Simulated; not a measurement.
# Band gap of Ta3SBr7 (layers cut from the bulk crystal) from density functionals to GW, part 2 of 2

Aim: the gap of Ta3SBr7 (layers cut from the bulk crystal) at several levels of theory on one structure, with the time that each takes.

Density functionals, hybrids and G0W0, plane waves, PAW. Known limits of the many-body steps: finite bands, screening cutoff and k mesh; no spin-orbit coupling in G0W0; screening cutoff under 40 eV in some runs.

So far. Step 3 (PBEsol+SOC on the 3×3×1 mesh): Over mesh and listed points the gap is 0.882 eV, direct, at k = (0.500, 0.000, 0.000). On the 3×3×1 mesh alone the same run gives 0.918 eV, so that mesh misses an edge of PBEsol+SOC: 0.918 − 0.882 = +0.036 eV. PBEsol+SOC against PBEsol: 0.882 − 0.875 = +0.007 eV, with the same mesh, set of files (read in its fully relativistic form for the spin-orbit run) and cutoff, and both edges at the same k points.

### 5. G0W0@PBEsol, 3×3×1 mesh, 1016 empty bands, screening to 50 eV

G0W0 replaces the xc potential by a self-energy built once from the orbitals of the start. Levels are corrected in the window of bands that the input names, at points of the mesh.

This step: G0W0 on PBEsol, plane waves, PAW.

input.yaml reads:

```yaml
crystal:
  lattice:
    - [6.9677561323, 0.0006758079, 0.0]
    - [-3.4844726573, 6.0339105293, 0.0]
    - [0.0, 0.0, 30.1]
  atoms:
    - { symbol: S, position: [0.3556310482, 0.6443689518, 0.4427540215] }
    - { symbol: Br, position: [0.3621912545, 0.1476464251, 0.453756065] }
    - { symbol: Br, position: [0.8523535749, 0.6378087455, 0.453756065] }
    - { symbol: Br, position: [0.8523606638, 0.1476393362, 0.4537533043] }
    - { symbol: Ta, position: [0.2198581253, 0.7801418747, 0.5004988422] }
    - { symbol: Ta, position: [0.627176084, 0.7801413675, 0.500498784] }
    - { symbol: Ta, position: [0.2198586325, 0.372823916, 0.500498784] }
    - { symbol: Br, position: [0.02229874, 0.97770126, 0.5464805061] }
    - { symbol: Br, position: [0.0156077695, 0.4743577109, 0.557244371] }
    - { symbol: Br, position: [0.5256422891, 0.9843922305, 0.557244371] }
    - { symbol: Br, position: [0.5256387583, 0.4743612417, 0.5572459785] }
  periodic: [true, true, false]
kpoints:
  mp_grid: { grid: [3, 3, 1] }
hamiltonian:
  xc: pbesol
scf:
  occupations: { method: fixed }
  convergence: { dr2_threshold: 1.0e-10 }
gw:
  n_empty_bands: 1016
  ecut_chi: 50.0
  qp_bands: [v3, c3]
  qp_kpoints: band_edges
  screening: { model: contour_deformation }
```

Command:

```sh
dft run input.yaml --threads 8 --pin off --max-ram 17510MiB --backend cpu --events-out ev --progress --plain --runs-dir out
```

Numbers of over 12 decimals in the logs are rounded to 6 here.

Log:

```text
[...]
Crystal: 11 atoms, lattice volume = 1265.560 Å³
Basis set: ecut = 420 eV, 24779 PW (Γ)
Bands: 58, of which v1, the nominal top of the filled ones, is band 47 counted from 1 (46 counted from 0)
Symmetry: 6 space group operations
[...]
k-points: 3 of 9 (time reversal used)
[...]
2    46     -5.2391   -18.1933     0.9153   -17.1021  0.7070    -5.4174    -5.4149  root
     2    47     -5.0970   -18.5108     0.9127   -17.4299  0.7149    -5.2669    -5.2652  root
     2    48     -4.1150   -12.6465    -3.3290   -17.0239  0.7146    -3.1918    -3.0666  root ?
     2    49     -3.2576   -12.5042    -4.5432   -17.9407  0.6720    -2.3054    -2.3644  root ?
     2    50     -2.8231   -12.5891    -4.2934   -18.0502  0.9016    -1.5609    -1.6554  root
[key lines of the parts left out:]
SCF converged after 11 iterations
Free energy (F): -49470.139135 eV
Fermi energy:    -5.097025 eV
```

Run time: 8.7 min. Hardware: 8 threads of Arm Neoverse V2, shared host; peak memory 9 GiB; 68 min of CPU time.

This step gave:

| Item | Value |
| --- | --- |
| bands summed | 1063 |
| plane waves in the screening matrix | 989 |
| G0W0 gap over the corrected points | 1.925 eV |
| k of the valence top | 0.3333, 0.3333, 0 |
| k of the conduction bottom | 0, 0.3333, 0 |
| starting gap on the mesh | 0.9465 eV |
| Z at the valence top | 0.7149 |
| Z at the conduction bottom | 0.7169 |
| least direct G0W0 gap over the corrected points | 1.981 eV |

Over all 3 irreducible mesh points the G0W0 gap is 1.925 eV, from k = (0.333, 0.333, 0.000) to k = (0.000, 0.333, 0.000). The PBEsol gap of this run on the mesh is 0.946 eV. The two states that bound the G0W0 gap lie that far apart at the start, so the correction of the gap is 1.925 − 0.946 = +0.979 eV. The program's warnings for this run: structure snapped to symmetry. The program marks 8 of the 18 corrected levels as in doubt (energies apart, Σc rises), among them the conduction bottom.

### 6. The ladder

Each gap is the least one over the points named; times are wall times on shared hosts, not benchmarks. A G0W0 time includes the run's own self-consistent start. Runs with listed points see these and the mesh alone, so an edge that moves elsewhere is missed. Rows marked * are further runs, not shown as steps, whose inputs differ from the G0W0 step on the same start in the columns given; solver thresholds can differ too. Rows marked ? have an edge level that the program doubts.

```csv
level,mesh,"files, cutoff","bands summed, screening",points,gap (eV),valence top,conduction bottom,least direct gap (eV),time
PBEsol,3×3×1,"soft_2 PAW, 420 eV",-,mesh and path,0.875,"(0.500, 0.000, 0.000)","(0.500, 0.000, 0.000)",0.875,16 s
PBEsol+SOC,3×3×1,"soft_2 PAW, 420 eV",-,mesh and listed points,0.882,"(0.500, 0.000, 0.000)","(0.500, 0.000, 0.000)",0.882,52 s
HSE06,3×3×1,"soft_2 PAW, 420 eV",-,mesh and listed points,1.653,"(0.500, 0.000, 0.000)","(0.500, 0.000, 0.000)",1.653,4.9 min
G0W0@PBEsol*?,3×3×1,"soft_2 PAW, 420 eV","472, 28 eV",all 3 irreducible mesh points,2.165,"(0.333, 0.333, 0.000)","(0.000, 0.333, 0.000)",2.191,2.1 min
G0W0@PBEsol?,3×3×1,"soft_2 PAW, 420 eV","1063, 50 eV",all 3 irreducible mesh points,1.925,"(0.333, 0.333, 0.000)","(0.000, 0.333, 0.000)",1.981,8.7 min
```

### 7. Results

```yaml
pbesol_over_mesh_and_path: 0.875 eV
pbesol_soc_over_mesh_and_listed_points: 0.882 eV
hse06_over_mesh_and_listed_points: 1.653 eV
g0w0_pbesol_1063_bands_3x3x1_over_all_3_irreducible_mesh_points: 1.925 eV
known_limits: finite bands, screening cutoff and k mesh; no spin-orbit coupling in G0W0; screening cutoff under 40 eV in some runs
```

What this shows: The rows run from 0.875 eV (PBEsol) to 2.165 eV (G0W0@PBEsol (472 bands, 3×3×1)). They differ in bands and screening cutoff of G0W0 and the points over which the gap was sought as well as in level, so only pairs that share these are like for like. PBEsol+SOC against PBEsol: 0.882 − 0.875 = +0.007 eV, with the same mesh, set of files (read in its fully relativistic form for the spin-orbit run) and cutoff, and both edges at the same k points. The spin-orbit run sees mesh and listed points alone, so its gap is an upper bound: the coupling can move an edge off these points, the more so as this crystal has no centre of inversion, and the change over the zone, its sign included where it is small, is not known. HSE06 against PBEsol: 1.653 − 0.875 = +0.778 eV, with the same mesh, files and cutoff, and both edges at the same k points. G0W0@PBEsol (1063 bands, 3×3×1) moves the gap of its own start on the mesh by 1.925 − 0.946 = +0.979 eV, between the same two levels. Over mesh and path, PBEsol puts the valence top at k = (0.500, 0.000, 0.000) and conduction bottom at k = (0.500, 0.000, 0.000), where no G0W0 correction was computed. The G0W0 gap over the whole zone is therefore not known from this run; at its settings it can only be equal to or under the 1.925 eV found, and no correction is carried over from another point. For the start itself the gap is 0.875 eV over mesh and path and 0.946 eV on the mesh of the G0W0 run. What spin-orbit coupling does to the G0W0 levels was not computed, so no sum with the G0W0 gap is formed. For G0W0@PBEsol: from 472 bands and 28 eV to 1063 bands and 50 eV the gap moves by 1.925 − 2.165 = −0.240 eV; bands and screening cutoff rise together, so their parts are not told apart. Two runs can't test a law of convergence, so the limit is not known. For G0W0@PBEsol (1063 bands, 3×3×1): the program's warnings for this run: structure snapped to symmetry. The program marks 8 of the 18 corrected levels as in doubt (energies apart, Σc rises), among them the conduction bottom. For the further run with 472 bands on the 3×3×1 mesh, the program warns: structure snapped to symmetry. The G0W0 runs are scalar-relativistic. No pair of G0W0 runs that differ in the mesh alone is shown (3×3×1 is a supercell whose nearest images lie 21 Å apart), so the error from the mesh is not known here. G0W0 is shown with one set of atomic data (soft_2 PAW), so the error from the files is not known here. A screening cutoff under 40 eV is crude: G0W0@PBEsol with 472 bands at 28 eV.

[Paths, hosts, dates, memory and timing lines, banners, echoed tables and standing remarks are left out of the program output.]

[Logs are printed without paths, hosts, clocks, repeated set-up lines and the standing remarks that a program may print on its own settings, such as how far it seeks lower states.]

[Runs of the session that timed out or met a known fault of the program may be left out.]

[Cells called generated may have been cut or substituted from an entry of the Crystallography Open Database or the Materials Project.]

[Hosts, paths, dates, database ids (printed as entryN), source tags and the programs' standing remarks are cut or masked in the printed files.]
